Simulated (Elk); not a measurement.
# KCl: how much a long-range bootstrap kernel raises the electronic dielectric function over the RPA

The random-phase approximation (RPA) leaves out the attraction between an excited electron and the hole it leaves behind. In a wide-gap ionic crystal such as rock-salt KCl, this attraction is strong enough to shape the absorption edge, and it also acts on the refractive index in the transparent region, which matters for optical windows. A cheap remedy is an exchange-correlation kernel $-\alpha/q^2$. How much does it raise the dielectric function, at zero frequency and at a photon energy below the edge?

"Static" here means the electronic response with the nuclei held fixed. The low-frequency permittivity of KCl is larger, because the ions also move.

## From the Dyson equation to a closed form

In atomic units, the response without the long-range Coulomb term $v_0=4\pi/q^2$ obeys

$$\bar\chi=\chi_0+\chi_0(\bar v+f_{xc})\bar\chi,\qquad \varepsilon=1-v_0\bar\chi_{00}.$$

Here $\chi_0$ is the independent-particle response, and $\bar v$ is the Coulomb interaction at the finite reciprocal-lattice vectors $\mathbf G$, which produces the local fields. The index 00 marks the head of the matrix, $\mathbf G=\mathbf G'=0$.

The first approximation is to let $f_{xc}=-\alpha/q^2$ act on the head alone. Then $1/\bar\chi_{00}=1/\bar\chi_{00}^{RPA}-f_{xc}$ holds exactly, and with $x=\varepsilon_{RPA}-1$

$$\varepsilon-1=\frac{x}{1-\alpha x/4\pi},\qquad \frac{\alpha}{4\pi}=\frac1x-\frac1{\varepsilon-1}.$$

For $\alpha\to0$ the RPA returns. The rise over it is

$$\varepsilon-\varepsilon_{RPA}=\frac{(\alpha/4\pi)\,x^2}{1-\alpha x/4\pi},$$

so it grows faster than the square of the RPA susceptibility.

The bootstrap condition fixes the strength from the static response itself, $f_{xc}=\varepsilon^{-1}(0)/\chi_0(0)$. With $x_0=\varepsilon_{IP}(0)-1$, the susceptibility of independent particles, this reads

$$\frac{\alpha}{4\pi}=\frac{1}{\varepsilon(0)\,x_0}.$$

Putting this into the head formula at zero frequency gives

$$x_0\varepsilon^2-(x+x_0+xx_0)\,\varepsilon+x=0.$$

At $\varepsilon=1$ the left side equals $-xx_0$, which is negative. One root therefore lies below 1 and the other above, and the larger one is the physical root. A second, optional approximation sets $x_0\approx x$, which shortens the equation to $(\varepsilon-1)^2=\varepsilon x$.

For large $x$ at a fixed ratio $x/x_0$, the rise tends to $x/x_0$, which is one unit only if local fields are weak.

## The static constant of KCl

| quantity | symbol | value | unit | origin |
| --- | --- | --- | --- | --- |
| origin of the cell | $\text{cell}$ | measured (diffraction) | – | structure |
| k-point mesh of the calculation | $\mathbf{k}$ | 9×9×9 | – | setting of the run |
| Lorentzian broadening of the spectrum | $\eta$ | 0.1 | eV | setting of the run |
| least direct gap on the mesh, scissors shift included | $E_g^{dir}$ | 8.339 | eV | computed [1] |
| scissors shift in both calculations | $\Delta$ | 0 | eV | chosen condition |
| static RPA dielectric constant with local fields | $\varepsilon_{RPA}(0)$ | 1.703 | – | computed [2] |
| photon energy below the edge | $E_b$ | 5.859 | eV | chosen condition |
| RPA ε₁ there | $\varepsilon_{RPA}(E_b)$ | 1.870 | – | computed [2] |
| static constant without local fields (independent particles) | $\varepsilon_{IP}(0)$ | 1.988 | – | computed [2] |

[1] Computed: Elk 11.2.3, DFT, mBJ, all-electron APW+lo, Dirac cores, scalar-relativistic bands, ground state.

[2] Computed: Elk 11.2.3, DFT, mBJ, all-electron APW+lo, Dirac cores, scalar-relativistic bands, linear-response TDDFT, optical limit.

The two susceptibilities are

$$x=1.703-1=0.7030,\qquad x_0=1.988-1=0.9880.$$

Local fields thus remove more than a quarter of the independent-particle susceptibility, as the strong concentration of charge on the ions would suggest. The choice between $x$ and $x_0$ in the kernel should therefore matter. The short version, with $x_0\approx x$, gives

$$\varepsilon^{(1)}(0)=1+\frac{0.7030}{2}+\sqrt{\frac{0.7030^2}{4}+0.7030}=1+0.3515+0.9091=2.261.$$

With $x_0$ kept, the linear coefficient is

$$b=0.7030+0.9880+0.7030\times0.9880=2.386,$$

and the larger root is

$$\varepsilon(0)=\frac{2.386+\sqrt{2.386^2-4\times0.7030\times0.9880}}{2\times0.9880}=\frac{2.386+1.707}{2\times0.9880}=2.071.$$

The rise over the RPA and the dimensionless kernel strength follow:

$$\delta\varepsilon=2.071-1.703=0.368,\qquad \alpha=\frac{4\pi}{2.071\times0.9880}=6.14.$$

## Below the absorption edge

The same static $\alpha$ is now used at $E_b=5.859$ eV, well below the least direct gap of 8.339 eV:

$$\varepsilon(E_b)=1+\frac{1.870-1}{1-6.14\times(1.870-1)/4\pi}=1+\frac{0.870}{0.5749}=2.513.$$

The rise over the RPA is $2.513-1.870=0.643$, larger than at zero frequency because $x$ has grown. With absorption negligible at this energy, the refractive index is

$$n(E_b)=\sqrt{2.513}=1.585.$$

A bound exciton would appear where the denominator vanishes, which requires the RPA function to reach

$$\varepsilon_c=1+\frac{4\pi}{6.14}=3.05.$$

At $E_b$ it stands at 1.870, so there is no pole up to that energy. In a three-dimensional crystal $\varepsilon_{RPA}$ stays finite at the band edge, and a kernel that is too weak binds nothing. Since $\varepsilon_{RPA}$ rises steadily below the edge, it can cross $\varepsilon_c$ at most once there: one static $\alpha$ cannot give a series of bound states.

| step | symbol | value | unit |
| --- | --- | --- | --- |
| static RPA susceptibility | $x$ | 0.7030 | – |
| independent-particle susceptibility | $x_0$ | 0.9880 | – |
| static constant, bootstrap with ε₀ ≈ ε_RPA | $\varepsilon^{(1)}(0)$ | 2.261 | – |
| linear coefficient of the quadratic | $b$ | 2.386 | – |
| static constant, bootstrap with ε₀ kept | $\varepsilon(0)$ | 2.071 | – |
| strength of the kernel | $\alpha$ | 6.14 | – |
| rise over the RPA | $\delta\varepsilon$ | 0.368 | – |
| ε₁ at the chosen energy with the kernel | $\varepsilon(E_b)$ | 2.513 | – |
| refractive index there | $n(E_b)$ | 1.585 | – |
| RPA ε₁ needed for a bound exciton | $\varepsilon_c$ | 3.05 | – |

## Against the full matrix solution

The reference is a calculation on the same mBJ bands, with the kernel on all reciprocal-lattice vectors. It tests the head-only algebra, not the kernel's truth for real KCl.

| quantity | this estimate | held against | unit | estimate less reference |
| --- | --- | --- | --- | --- |
| static constant, against the full matrix solution with the kernel on all reciprocal-lattice vectors | 2.071 | 1.969 (a) | – | +0.10 (+5.2 %) |
| static constant with ε₀ ≈ ε_RPA, same reference | 2.261 | 1.969 (a) | – | +0.292 (+14.8 %) |
| rise over the RPA | 0.368 | 0.266 (a) | – | +0.102 (+38 %) |
| ε₁ below the edge | 2.513 | 2.318 (a) | – | +0.19 (+8.4 %) |

(a) Full calculation, as in [2].

The 5.2 % miss in the static constant flatters the closed form, since the RPA part was put in. The fair test is the rise, which comes out 38 % too large. At $E_b$ the full rise is $2.318-1.870\approx0.45$, and the closed form again overshoots by roughly two fifths. Replacing $x_0$ by $x$ strengthens the kernel and nearly triples the static error, so the distinction is worth keeping in KCl.

The two energies together show what kind of error this is. If the full values are put into the head formula solved for $\alpha$, the effective strength is about a fifth below 6.14 at both energies. The frequency dependence is therefore sound, and the miss acts like a kernel that is too strong by a constant factor.

The obvious suspect has the wrong sign. On the diagonal at finite $\mathbf G$, the kernel opposes $\bar v$ and weakens the local fields, which by itself would raise the full result above the closed form. The bootstrap feedback softens such a rise but cannot reverse it.

A cause with the right sign lies in the elements that couple the head to finite $\mathbf G$, present when $\varepsilon^{-1}$ is used as a matrix. With a factor $\sqrt v$ on each side of the response, and its inverse on each side of the kernel, their first-order contribution to $\bar\chi_{00}$ is a sum over the finite $\mathbf G$ of terms

$$2\,\bar\chi_{00}\,\frac{\varepsilon^{-1}_{0G}}{\chi_{0,00}}\,\bar\chi_{G0},\qquad \varepsilon^{-1}_{0G}=\frac{\bar\chi_{0G}}{\varepsilon}.$$

Each term is positive, so the sum reduces the negative $\bar\chi_{00}$ in size and lowers $\varepsilon$. The sign is argued here; that this sum outweighs the diagonal part is a conjecture.

For KCl, then, the kernel raises the dielectric function by 0.266 at zero frequency and by about 0.45 at 5.859 eV in the full solution. The closed form gives the right direction and the growth towards the edge, but only a rough size.

## The next calculation

The next step is the Bethe–Salpeter equation on quasiparticle energies, which treats the screened electron–hole attraction explicitly. On unchanged band energies, the attraction raises $\varepsilon$ below the edge relative to the RPA, and it can produce the several bound states that a single static $\alpha$ cannot. If the quasiparticle correction widens the gap, that part of the change lowers $\varepsilon$.

Measured cost of this study's runs, whether or not they are used above (Elk, mBJ, LAPW, KCl, 2 atoms, k-mesh 9×9×9), all on 4 threads of Arm Neoverse V2, shared host:

| run | local-field cutoff | runs | wall time |
| --- | --- | --- | --- |
| SCF | – | 1 | 31 s |
| – | 2.2 1/bohr | 2 | 2.7 min each |

[Starting structures of one or more of these runs were taken from the Crystallography Open Database.]
